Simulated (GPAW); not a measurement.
## A GW chain in GPAW: BN (Fmm2)

Wanted: ground state, empty states, screening and self-energy for BN (Fmm2).

Calculated with GPAW 26.7.0; LDA and many-body steps on it, plane waves.

This is a report of a sequence of runs, with most program output left out.

**1. The starting structure**

Symmetry: Fmm2, No. 42, orthorhombic system. The conventional cell has a = 2.503 Å, b = 6.991 Å, c = 4.332 Å, α = 90.00°, β = 90.00°, γ = 90.00°. B has 3 N at 1.44 Å nearest. N has 3 B at 1.44 Å nearest. Farther neighbours and most contacts between anions are not listed.

As a file:

```cif
data_structure
_symmetry_space_group_name_H-M 'Fmm2'
_symmetry_Int_Tables_number 42
_cell_length_a 2.5033
_cell_length_b 6.9906
_cell_length_c 4.3322
_cell_angle_alpha 90.000
_cell_angle_beta 90.000
_cell_angle_gamma 90.000
_cell_volume 75.81
loop_
_atom_site_label
_atom_site_type_symbol
_atom_site_symmetry_multiplicity
_atom_site_Wyckoff_symbol
_atom_site_fract_x
_atom_site_fract_y
_atom_site_fract_z
_atom_site_occupancy
B1 B 4 a 0.50000 0.00000 0.50005 1
N1 N 4 a 0.50000 0.00000 0.16667 1
```

The cell and positions are those that the Materials Project relaxed with its own functionals (PBE, PBE+U or r2SCAN), kept fixed. This is not the form that BN usually takes at ambient conditions.

**2. Ground state**

This step: GPAW 26.7.0; DFT, LDA, plane waves, PAW.

The ground-state density comes first.

The input, run.py:

```python
import json
import numpy as np
from gpaw.mpi import world
from ase import Atoms
from gpaw import GPAW, PW, FermiDirac

atoms = Atoms(['B', 'N'],
    cell=[[0.0000000000, 3.4953158300, 2.1660912400],
      [1.2516321000, 0.0000000000, 2.1660912400],
      [1.2516321000, 3.4953158300, 0.0000000000]],
    scaled_positions=[[0.0000486500, 0.0000486500, 0.9999513500],
      [0.6666666667, 0.6666666667, 0.3333333333]],
    pbc=(True, True, True))
calc = GPAW(mode=PW(600),
    xc='LDA',
    kpts={'size': (12, 12, 12), 'gamma': True},
    occupations=FermiDirac(0.001),
    nbands=-7,
    convergence={'density': 1e-6, 'bands': -3},
    maxiter=100,
    txt='gs.txt')
atoms.calc = calc
res = {'energy': atoms.get_potential_energy()}
kpts = calc.get_ibz_k_points()
res['kpts'] = kpts
res['eigenvalues'] = [calc.get_eigenvalues(kpt=k) for k in range(len(kpts))]
res['n_electrons'] = calc.get_number_of_electrons()
calc.write('gs.gpw')

if world.rank == 0:
    with open('result.json', 'w') as f:
        json.dump(res, f, default=lambda x: x.tolist())
```

Started as:

```
$ mpirun -n 4 gpaw python run.py
```

Elapsed: 18 s, on 4 MPI ranks of Arm Neoverse V2, shared host; peak memory 0.67 GiB; 70 s of CPU time.

Numbers from this step:

| Quantity | Value |
| --- | --- |
| total energy | -19.16 eV |
| gap | 3.651 eV |
| k of the valence top | 0.5, 0.3333, -0.1667 |
| k of the conduction bottom | 0, 0.5, 0.5 |
| least direct gap | 4.409 eV |

The gap is indirect, with the least direct gap 0.76 eV higher.

**3. Bands along the symmetry lines**

The cheap functional maps the bands first; the places of the edges decide which points the dearer methods must see.

The input, run.py:

```python
import json
import numpy as np
from gpaw.mpi import world
from gpaw import GPAW

path = [[0.000000, 0.000000, 0.000000],
    [0.062500, 0.000000, 0.062500],
    [0.125000, 0.000000, 0.125000],
    [0.187500, 0.000000, 0.187500],
    [0.250000, 0.000000, 0.250000],
    [0.312500, 0.000000, 0.312500],
    [0.375000, 0.000000, 0.375000],
    [0.437500, 0.000000, 0.437500],
    [0.500000, 0.000000, 0.500000],
    [0.562500, 0.062500, 0.500000],
    [0.625000, 0.125000, 0.500000],
    [0.687500, 0.187500, 0.500000],
    [0.750000, 0.250000, 0.500000],
    [0.812500, 0.312500, 0.500000],
    [0.875000, 0.375000, 0.500000],
    [0.937500, 0.437500, 0.500000],
    [1.000000, 0.500000, 0.500000],
    [0.937500, 0.500000, 0.437500],
    [0.875000, 0.500000, 0.375000],
    [0.812500, 0.500000, 0.312500],
    [0.750000, 0.500000, 0.250000],
    [0.687500, 0.500000, 0.187500],
    [0.625000, 0.500000, 0.125000],
    [0.562500, 0.500000, 0.062500],
    [0.500000, 0.500000, 0.000000],
    [0.437500, 0.437500, 0.000000],
    [0.375000, 0.375000, 0.000000],
    [0.312500, 0.312500, 0.000000],
    [0.250000, 0.250000, 0.000000],
    [0.187500, 0.187500, 0.000000],
    [0.125000, 0.125000, 0.000000],
    [0.062500, 0.062500, 0.000000],
    [0.000000, 0.000000, 0.000000],
    [0.000000, 0.045691, 0.045691],
    [0.000000, 0.091382, 0.091382],
    [0.000000, 0.137073, 0.137073],
    [0.000000, 0.182764, 0.182764],
    [0.000000, 0.228455, 0.228455],
    [0.000000, 0.274146, 0.274146],
    [0.000000, 0.319838, 0.319838],
    [0.000000, 0.365529, 0.365529],
    [1.000000, 0.634471, 0.634471],
    [1.000000, 0.617662, 0.617662],
    [1.000000, 0.600854, 0.600854],
    [1.000000, 0.584045, 0.584045],
    [1.000000, 0.567236, 0.567236],
    [1.000000, 0.550427, 0.550427],
    [1.000000, 0.533618, 0.533618],
    [1.000000, 0.516809, 0.516809],
    [1.000000, 0.500000, 0.500000],
    [0.500000, 0.000000, 0.500000],
    [0.500000, 0.037677, 0.537677],
    [0.500000, 0.075354, 0.575354],
    [0.500000, 0.113031, 0.613031],
    [0.500000, 0.150707, 0.650707],
    [0.500000, 0.188384, 0.688384],
    [0.500000, 0.226061, 0.726061],
    [0.500000, 0.263738, 0.763738],
    [0.500000, 0.301415, 0.801415],
    [0.500000, 0.698585, 0.198585],
    [0.500000, 0.673762, 0.173762],
    [0.500000, 0.648939, 0.148939],
    [0.500000, 0.624116, 0.124116],
    [0.500000, 0.599293, 0.099293],
    [0.500000, 0.574469, 0.074469],
    [0.500000, 0.549646, 0.049646],
    [0.500000, 0.524823, 0.024823],
    [0.500000, 0.500000, 0.000000],
    [0.000000, 0.000000, 0.000000],
    [0.062500, 0.062500, 0.062500],
    [0.125000, 0.125000, 0.125000],
    [0.187500, 0.187500, 0.187500],
    [0.250000, 0.250000, 0.250000],
    [0.312500, 0.312500, 0.312500],
    [0.375000, 0.375000, 0.375000],
    [0.437500, 0.437500, 0.437500],
    [0.500000, 0.500000, 0.500000]]
calc = GPAW('gs.gpw').fixed_density(kpts=path,
    symmetry='off',
    nbands=14,
    convergence={'bands': 10},
    txt='bands.txt')
res = {}
kpts = calc.get_ibz_k_points()
res['kpts'] = kpts
res['eigenvalues'] = [calc.get_eigenvalues(kpt=k) for k in range(len(kpts))]
res['n_electrons'] = calc.get_number_of_electrons()

if world.rank == 0:
    with open('result.json', 'w') as f:
        json.dump(res, f, default=lambda x: x.tolist())
```

Started as:

```
$ mpirun -n 4 gpaw python run.py
```

The job ended after 6.3 s (4 MPI ranks; peak memory 0.68 GiB).

Numbers from this step:

- gap: 3.579 eV
- k of the valence top: 0.5, 0.6489, 0.1489
- k of the conduction bottom: 1, 0.5, 0.5
- least direct gap: 4.419 eV

The gap is 3.579 eV, −0.073 eV from the run before at this level.

The electronic bands at the labelled points (eV, zero at the top of the highest filled band; v1 is the highest filled band, c1 the lowest empty one):

```tsv
point	v4	v3	v2	v1	c1	c2	c3	c4
Γ	-17.75	-4.59	-1.50	-1.48	4.44	11.33	11.39	12.73
halfway	-17.65	-5.53	-1.49	-1.49	6.57	11.34	11.35	12.50
Y	-17.54	-6.30	-1.51	-1.48	9.20	11.29	11.36	11.88
halfway	-16.40	-5.16	-4.65	-3.15	7.93	10.38	13.50	15.04
T	-14.48	-8.93	-4.33	-1.56	3.58	9.81	14.03	18.20
halfway	-14.53	-9.03	-4.32	-1.10	4.42	9.68	13.23	14.49
Z	-14.59	-9.12	-4.30	-0.59	5.58	9.26	11.74	13.35
halfway	-16.58	-5.27	-3.11	-3.11	6.31	9.57	11.01	15.87
Γ	-17.75	-4.59	-1.50	-1.48	4.44	11.33	11.39	12.73
halfway	-15.93	-6.12	-4.45	-2.32	7.45	7.61	12.61	14.94
Σ0	-13.98	-8.24	-6.90	-0.60	3.99	11.91	13.30	16.92
jump to U0	-13.98	-8.24	-6.90	-0.60	3.99	11.91	13.30	16.92
halfway	-14.32	-8.74	-5.26	-1.28	3.73	11.19	13.28	17.71
T	-14.48	-8.93	-4.33	-1.56	3.58	9.81	14.03	18.20
jump to Y	-17.54	-6.30	-1.51	-1.48	9.20	11.29	11.36	11.88
halfway	-16.31	-5.14	-4.50	-3.72	8.24	11.75	12.97	13.89
C0	-14.04	-8.19	-7.02	-0.50	4.80	12.72	13.28	14.46
jump to A0	-14.04	-8.19	-7.02	-0.50	4.80	12.72	13.28	14.46
halfway	-14.24	-8.69	-6.03	-0.18	5.25	11.27	12.45	14.44
Z	-14.59	-9.12	-4.30	-0.59	5.58	9.26	11.74	13.35
jump to Γ	-17.75	-4.59	-1.50	-1.48	4.44	11.33	11.39	12.73
halfway	-16.56	-5.22	-3.38	-3.12	6.71	9.28	11.00	15.81
L	-14.54	-9.03	-4.30	-1.10	4.39	9.72	12.88	15.16
```

**4. Empty states on the mesh, 6×6×6 mesh, 40 bands**

The sums over transitions need many empty states on a uniform mesh; this step solves for them.

The input, run.py:

```python
import json
import numpy as np
from gpaw.mpi import world
from gpaw import GPAW

calc = GPAW('gs.gpw').fixed_density(kpts={'size': (6, 6, 6), 'gamma': True},
    nbands=46,
    convergence={'bands': 40},
    txt='nscf.txt')
calc.write('full.gpw', mode='all')
res = {}
kpts = calc.get_ibz_k_points()
res['kpts'] = kpts
res['eigenvalues'] = [calc.get_eigenvalues(kpt=k) for k in range(len(kpts))]
res['n_electrons'] = calc.get_number_of_electrons()

if world.rank == 0:
    with open('result.json', 'w') as f:
        json.dump(res, f, default=lambda x: x.tolist())
```

Started as:

```
$ mpirun -n 4 gpaw python run.py
```

It took 16 s on 4 MPI ranks; peak memory 0.69 GiB; 63 s of CPU time.

This step gave:

| Item | Value |
| --- | --- |
| gap | 3.651 eV |
| k of the valence top | 0.5, 0.3333, -0.1667 |
| k of the conduction bottom | 0, 0.5, 0.5 |
| least direct gap | 4.409 eV |
| k points computed | 46 |
| lowest point of the top converged band, above the valence top | 77.1574 eV |

On this mesh the gap is 3.651 eV.

**5. Screening and self-energy, 6×6×6 mesh, 30 bands, screening to 80 eV**

Now the one-shot GW correction: screening in the RPA, then the self-energy of the levels asked for.

This step: G0W0 on LDA, plane waves, PAW.

The input, run.py:

```python
import json
import numpy as np
from gpaw.mpi import world
from gpaw.response.g0w0 import G0W0

gw = G0W0('full.gpw',
    filename='gw',
    kpts=[0, 2, 3, 38],
    bands=(2, 6),
    ecut=80,
    nbands=30,
    integrate_gamma='WS',
    ppa=True)
gw.calculate()
res = {mode: {k: v for k, v in r.items() if k != 'sigma_eskwn'}
       for mode, r in gw.all_results.items()}

if world.rank == 0:
    with open('result.json', 'w') as f:
        json.dump(res, f, default=lambda x: x.tolist())
```

Started as:

```
$ mpirun -n 4 gpaw python run.py
```

Wall time 63 s (4 MPI ranks); peak memory 1.2 GiB.

Numbers from this step:

```
G0W0 gap on the mesh                         : 5.183 eV
least direct G0W0 gap on the computed points : 6.161 eV
Z at the valence top                         : 0.8099
Z at the conduction bottom                   : 0.8423
starting gap on the mesh                     : 3.651 eV
k of the valence top                         : 0.5, 0.3333, -0.1667
k of the conduction bottom                   : 0, 0.5, 0.5
```

The gap on the mesh goes from 3.65 eV to 5.18 eV, a correction of +1.53 eV.

Limits: finite bands, cutoff and mesh; coarse k mesh. v1 is the top filled band, c1 the lowest empty one. Levels before and after the correction, in eV, zero at the valence-band top of each column:

```tsv
	conduction bottom	valence top
Kohn-Sham	3.65	0.00
G0W0	5.18	0.00
```

```tsv
	level	energy (eV)
Kohn-Sham	(0 0.5 0.5) v2	-4.260
Kohn-Sham	(0 0.5 0.5) v1	-1.489
Kohn-Sham	(0 0.5 0.5) c1	3.651
Kohn-Sham	(0 0.5 0.5) c2	9.883
Kohn-Sham	(0.5 0.333 -0.167) v2	-7.192
Kohn-Sham	(0.5 0.333 -0.167) v1	0.000
Kohn-Sham	(0.5 0.333 -0.167) c1	4.769
Kohn-Sham	(0.5 0.333 -0.167) c2	12.485
G0W0	(0 0.5 0.5) v2	-4.666
G0W0	(0 0.5 0.5) v1	-1.793
G0W0	(0 0.5 0.5) c1	5.183
G0W0	(0 0.5 0.5) c2	11.884
G0W0	(0.5 0.333 -0.167) v2	-8.174
G0W0	(0.5 0.333 -0.167) v1	0.000
G0W0	(0.5 0.333 -0.167) c1	6.567
G0W0	(0.5 0.333 -0.167) c2	14.321
```

**6. Where the time went**

Times are wall times on 4 MPI ranks of Arm Neoverse V2, shared host, good to a factor of about two.

```tsv
step	time	share	memory (GiB)
ground state	18 s	17 %	0.67
bands along the symmetry lines	6.3 s	6 %	0.68
empty states on the mesh	16 s	16 %	0.69
screening and self-energy	63 s	61 %	1.2
```

**7. Summary of results**

| Quantity | Value |
| --- | --- |
| LDA gap | 3.58 eV, indirect |
| G0W0 gap on the mesh | 5.18 eV |
| G0W0 gap over the zone (rigid shift) | 5.11 eV |
| GW settings | 6×6×6 mesh, 30 bands, screening to 80 eV, Godby-Needs plasmon pole |
| known limits | not at the basis limit; coarse k mesh |

What this shows: G0W0 moves the gap on the mesh from 3.65 eV to 5.18 eV (+1.53 eV), with Z of 0.81 and 0.84 at the edges. The mesh misses the band edges by 0.07 eV in all; a rigid shift gives 5.11 eV for the zone. The dearest step here is «screening and self-energy». Bands and cutoff are finite, so the gap is not at the basis limit. The miss can reach some tenths of an eV and take either sign; the mesh is an error of its own. These stock PAW sets were not made for GW. A denser mesh or path gives a starting gap of 3.58 eV: the GW mesh misses a band edge, so its gaps are not the fundamental one. The 6×6×6 mesh is coarse for this cell, which bears on the long-range parts of exchange and screening.

[Paths, hosts, dates, memory and timing lines, banners, echoed tables and standing remarks are left out of the program output.]

[Logs are printed without paths, hosts, clocks, repeated set-up lines and the standing remarks that a program may print on its own settings, such as how far it seeks lower states.]

[Runs of the session that timed out or met a known fault of the program may be left out.]

[Hosts, paths, dates, database ids (printed as entryN), source tags and the programs' standing remarks are cut or masked in the printed files.]
